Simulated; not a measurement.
# Liquid (Cs,Li)F at 900 K (112 atoms): cost and accuracy of settings

One fixed geometry of liquid (Cs,Li)F at 900 K (112 atoms) is solved on a ladder of settings. A setting counts as converged where the r.m.s. difference of forces stays under 1 % of the r.m.s. force.

Program: an electronic-structure code. Level of theory: Kohn-Sham DFT, PBE, PAW (set soft_2), plane waves. Results are calculated unless marked as measured.

Report form: the programs' logs are mostly left out.

**1. Set-up**

The cell holds 112 atoms: 22 Cs, 34 Li and 56 F. Its edges and angles: a = 13.151 Å, b = 13.151 Å, c = 13.151 Å, α = 90.0°, β = 90.0°, γ = 90.0°. 112 atoms (22 Cs, 34 Li, 56 F) placed at random at 2.94 g/cm³, melted at 1600 K for 10 ps at fixed volume with the Lennard-Jones and Coulomb ion parameters for SPC/E (Joung and Cheatham, J. Phys. Chem. B 112, 9020 (2008)), full charges. Snapshot at the end of a hold of 15 ps at 900 K and zero pressure.

Before any run, some limits are plain. The network of bonds at the start is that of the classical potential that made the cell, and needn't be the one that DFT or experiment would give. The ion parameters were fitted for water, not for melts, so the density of this cell may lie well off the real melt's. Only the Γ point is sampled, in a cell whose shortest periodic width is 13 Å. The levels lack spin–orbit coupling, which is large for the heavy elements here.

**2. Plane-wave single point**

This run is the reference for what follows, at a cutoff of 420 eV.

File input.yaml:

```yaml
crystal:
  lattice:
    - [13.15098, 0.0, 0.0]
    - [0.0, 13.15098, 0.0]
    - [0.0, 0.0, 13.15098]
  atoms:
    - { symbol: Cs, position: [0.32982, 0.15839, 0.31234] }
    - { symbol: Cs, position: [0.66083, 0.60833, 0.21148] }
    - { symbol: Cs, position: [0.44494, 0.6678, 0.0018] }
    - { symbol: Cs, position: [0.77933, 0.659, 0.91291] }
    - { symbol: Cs, position: [0.3378, 0.12624, 0.9659] }
    - { symbol: Cs, position: [0.528, 0.41196, 0.83522] }
    - { symbol: Cs, position: [0.76223, 0.84231, 0.70244] }
    - { symbol: Cs, position: [0.01365, 0.32547, 0.23578] }
    - { symbol: Cs, position: [0.44247, 0.36149, 0.15919] }
    - { symbol: Cs, position: [0.73854, 0.02941, 0.36448] }
    - { symbol: Cs, position: [0.07185, 0.7301, 0.44474] }
    - { symbol: Cs, position: [0.99988, 0.2401, 0.55022] }
    - { symbol: Cs, position: [0.97394, 0.02978, 0.8866] }
    - { symbol: Cs, position: [0.40632, 0.94563, 0.53906] }
    - { symbol: Cs, position: [0.72678, 0.36798, 0.11341] }
    - { symbol: Cs, position: [0.40704, 0.3286, 0.62842] }
    - { symbol: Cs, position: [0.94742, 0.3063, 0.9596] }
    - { symbol: Cs, position: [0.91554, 0.52784, 0.63575] }
    - { symbol: Cs, position: [0.28681, 0.87569, 0.18421] }
    - { symbol: Cs, position: [0.62157, 0.72052, 0.46057] }
    - { symbol: Cs, position: [0.20796, 0.34393, 0.88195] }
    - { symbol: Cs, position: [0.21471, 0.13977, 0.67698] }
    - { symbol: Li, position: [0.26401, 0.64222, 0.80788] }
    - { symbol: Li, position: [0.44867, 0.47478, 0.40503] }
    - { symbol: Li, position: [0.5245, 0.17478, 0.4655] }
    - { symbol: Li, position: [0.74243, 0.83906, 0.09105] }
    - { symbol: Li, position: [0.70811, 0.97859, 0.98323] }
    - { symbol: Li, position: [0.18641, 0.54597, 0.084] }
    - { symbol: Li, position: [0.42023, 0.62344, 0.64822] }
    - { symbol: Li, position: [0.75633, 0.09883, 0.64554] }
    - { symbol: Li, position: [0.75986, 0.30812, 0.72844] }
    - { symbol: Li, position: [0.47874, 0.90429, 0.84717] }
    - { symbol: Li, position: [0.51978, 0.93498, 0.03189] }
    - { symbol: Li, position: [0.56078, 0.94531, 0.26284] }
    - { symbol: Li, position: [0.30949, 0.85541, 0.77268] }
    - { symbol: Li, position: [0.94944, 0.82367, 0.05051] }
    - { symbol: Li, position: [0.07446, 0.59091, 0.93147] }
    - { symbol: Li, position: [0.6001, 0.1326, 0.1556] }
    - { symbol: Li, position: [0.39547, 0.73515, 0.40178] }
    - { symbol: Li, position: [0.05319, 0.74312, 0.76352] }
    - { symbol: Li, position: [0.87596, 0.50327, 0.36397] }
    - { symbol: Li, position: [0.08923, 0.09453, 0.37427] }
    - { symbol: Li, position: [0.18227, 0.50641, 0.64752] }
    - { symbol: Li, position: [0.12728, 0.77651, 0.95081] }
    - { symbol: Li, position: [0.94601, 0.63567, 0.17784] }
    - { symbol: Li, position: [0.8482, 0.82052, 0.28567] }
    - { symbol: Li, position: [0.74786, 0.34804, 0.47651] }
    - { symbol: Li, position: [0.52157, 0.09783, 0.77395] }
    - { symbol: Li, position: [0.19604, 0.39092, 0.46598] }
    - { symbol: Li, position: [0.98331, 0.9296, 0.52987] }
    - { symbol: Li, position: [0.82139, 0.08738, 0.13672] }
    - { symbol: Li, position: [0.31323, 0.59671, 0.28885] }
    - { symbol: Li, position: [0.68849, 0.2006, 0.91543] }
    - { symbol: Li, position: [0.67237, 0.51999, 0.55758] }
    - { symbol: Li, position: [0.14331, 0.16228, 0.08359] }
    - { symbol: Li, position: [0.03169, 0.96625, 0.18568] }
    - { symbol: F, position: [0.82892, 0.99048, 0.5714] }
    - { symbol: F, position: [0.08677, 0.89059, 0.05938] }
    - { symbol: F, position: [0.57848, 0.52521, 0.04734] }
    - { symbol: F, position: [0.79899, 0.11033, 0.98488] }
    - { symbol: F, position: [0.74403, 0.1927, 0.20628] }
    - { symbol: F, position: [0.6392, 0.22614, 0.76873] }
    - { symbol: F, position: [0.49688, 0.33863, 0.36012] }
    - { symbol: F, position: [0.99632, 0.78313, 0.63154] }
    - { symbol: F, position: [0.37649, 0.1506, 0.5233] }
    - { symbol: F, position: [0.39235, 0.88195, 0.9553] }
    - { symbol: F, position: [0.54982, 0.08847, 0.31383] }
    - { symbol: F, position: [0.85498, 0.1962, 0.74209] }
    - { symbol: F, position: [0.73465, 0.64171, 0.6419] }
    - { symbol: F, position: [0.51247, 0.51618, 0.57767] }
    - { symbol: F, position: [0.68027, 0.22611, 0.50721] }
    - { symbol: F, position: [0.6282, 0.01527, 0.69131] }
    - { symbol: F, position: [0.58062, 0.24486, 0.02451] }
    - { symbol: F, position: [0.17512, 0.80945, 0.80493] }
    - { symbol: F, position: [0.10303, 0.59611, 0.75799] }
    - { symbol: F, position: [0.68666, 0.84495, 0.30023] }
    - { symbol: F, position: [0.29503, 0.4722, 0.37734] }
    - { symbol: F, position: [0.10042, 0.51126, 0.51098] }
    [... 28 atom lines left out ...]
    - { symbol: F, position: [0.84844, 0.93106, 0.16132] }
    - { symbol: F, position: [0.83497, 0.72937, 0.13629] }
    - { symbol: F, position: [0.81447, 0.87816, 0.95079] }
    - { symbol: F, position: [0.05797, 0.67148, 0.08877] }
    - { symbol: F, position: [0.79935, 0.42587, 0.87787] }
    - { symbol: F, position: [0.12379, 0.24091, 0.39182] }
kpoints:
  mp_grid: { grid: [1, 1, 1] }
hamiltonian:
  xc: pbe
scf:
  occupations: { method: fixed }
output:
  forces: true
  stress: true
  populations: true
  dos:
    method: { smearing: { sigma: 0.1 } }
    de: 0.1
    projected: { site_lists: { Cs: [Cs], F: [F], Li: [Li] } }
  eigenvalues: true
  write_density: true
  write_potential: true
  volumetric_format: npy
```

Started as:

```
$ dft run input.yaml --threads 8 --pin off --max-ram 15872MiB --backend cpu --events-out ev --progress --plain --runs-dir out
```

Wall time 14 s (8 threads of Intel Xeon Platinum 8488C (Sapphire Rapids), shared host); peak memory 3.2 GiB; 98 s of CPU time.

The run gave:

| Item | Value |
| --- | --- |
| free energy | -177123.1199 eV |
| free energy per atom | -1581.4564 eV/atom |
| SCF cycles | 9 |
| pressure | -1.974 GPa |
| r.m.s. force component | 0.3988 eV/Å |
| longest force | 1.613 eV/Å |
| Fermi energy | 0.7562 eV |
| gap (highest filled to lowest empty level) | 4.692 eV |
| spilling of the projection | 0.006654 |

The r.m.s. force component of 0.40 eV/Å and the pressure of -2.0 GPa set the scale for the differences below.

**3. Functional BLYP**

BLYP pairs Becke exchange with LYP correlation, a common choice for molecules and liquids; it tends to underbind solids.

This step: Kohn-Sham DFT, BLYP, PAW (set soft_2), plane waves.

input.yaml: that of step 2 with these lines changed.

```diff
@@ -10,3 +10,3 @@
 hamiltonian:
-  xc: pbe
+  xc: blyp
 scf:
@@ -22,4 +22 @@
   eigenvalues: true
-  write_density: true
-  write_potential: true
-  volumetric_format: npy
```

Elapsed: 12 s, on 8 threads; peak memory 3.2 GiB.

Forces differ from the reference by 36 meV/Å r.m.s., 9.0 % of their size; the pressure by +0.76 GPa and the gap by +0.080 eV.

**4. Dispersion D3(BJ)+ATM**

Semilocal functionals miss long-range dispersion, so a term for it is added. Such a term doesn't depend on the density, so the levels stay.

This step: Kohn-Sham DFT, PBE+D3(BJ) with three-body term, PAW (set soft_2), plane waves.

input.yaml: that of step 3 with these lines changed.

```diff
@@ -10,3 +10,4 @@
 hamiltonian:
-  xc: blyp
+  xc: pbe
+  dispersion: d3bjatm
 scf:
@@ -18,3 +19,3 @@
   dos:
-    method: { smearing: { sigma: 0.1 } }
+    method: { smearing: { sigma: 0.15 } }
     de: 0.1
```

Elapsed: 13 s, on 8 threads; peak memory 3.2 GiB; 93 s of CPU time.

Forces differ from the reference by 6.6 meV/Å r.m.s., 1.7 % of their size; the pressure by -0.82 GPa.

**5. Functional r2SCAN (500 eV)**

The meta-GGA r2SCAN uses the kinetic energy density as well as the density and its gradient. Besides, the cutoff goes from 420 to 500 eV.

This step: Kohn-Sham DFT, r2SCAN, PAW (set soft_2), plane waves.

input.yaml: that of step 4 with these lines changed.

```diff
@@ -10,4 +10,3 @@
 hamiltonian:
-  xc: pbe
-  dispersion: d3bjatm
+  xc: r2scan
 scf:
@@ -17,3 +16,3 @@
   stress: true
-  populations: true
+  populations: intrinsic
   dos:
```

Wall time 30 s (8 threads); peak memory 6.2 GiB; 3.7 min of CPU time.

Forces differ from the reference by 30 meV/Å r.m.s., 7.5 % of their size; the pressure by -1.1 GPa and the gap by +0.63 eV. It took 30 s and 10 cycles; the reference's time can't be set against it, since the two runs asked for unlike analyses.

**6. Support functions low**

The cell is solved in localised support functions.

This step: Kohn-Sham DFT, PBE, PAW (set soft_2), localised support functions (low).

input.yaml, the sections that differ from step 5:

```yaml
hamiltonian:
  xc: pbe
scf:
  occupations: { method: fixed }
  eigensolver: { kind: { support_functions: { accuracy: low } } }
  max_iter: 150
output:
  forces: true
  stress: true
  populations: true
  dos:
    method: { smearing: { sigma: 0.1 } }
    de: 0.1
    projected: { site_lists: { Cs: [Cs], F: [F], Li: [Li] } }
  eigenvalues: true
# crystal, kpoints: as in step 5
```

Run time: 2.2 min. Hardware: 8 threads; peak memory 7.4 GiB; 17 min of CPU time.

The program notes that the band table was not solved further than the SCF left it and it switched symmetry off.

Keys that differ from the reference: support_functions.accuracy = "low" and scf.max_iter = 150.

Forces differ from the reference by 0.60 meV/Å r.m.s., 0.15 % of their size, well within a tolerance of 1 %; the energy by -4.1 meV/atom. It took 2.2 min and 16 cycles; the reference's time can't be set against it, since the two runs asked for unlike analyses.

**7. Cutoff 300 eV**

The basis is cut, and this run measures the price in accuracy. It goes from 420 to 300 eV.

This step: Kohn-Sham DFT, PBE, PAW (set soft_2), plane waves.

input.yaml, the sections that differ from step 6:

```yaml
scf:
  occupations: { method: fixed }
output:
  forces: true
  stress: true
  populations: true
  dos:
    method: { smearing: { sigma: 0.15 } }
    de: 0.1
    projected: { site_lists: { Cs: [Cs], F: [F], Li: [Li] } }
  eigenvalues: true
basis:
  ecutwfc: "300 eV"
# crystal, kpoints, hamiltonian: as in step 6
```

The job ended after 9.3 s (8 threads; peak memory 2.1 GiB; 67 s of CPU time).

The program notes that the cutoff lies under the one recommended for these potentials.

Forces differ from the reference by 13 meV/Å r.m.s., 3.4 % of their size, over a tolerance of 1 %; the energy by +328 meV/atom. The setting is coarser than the default on purpose.

(Part 1 of 3 ends here.)

[Logs are printed without paths, hosts, clocks, repeated set-up lines and the standing remarks that a program may print on its own settings, such as how far it seeks lower states.]

[Hosts, paths, dates, database ids (printed as entryN), source tags and the programs' standing remarks are cut or masked in the printed files.]
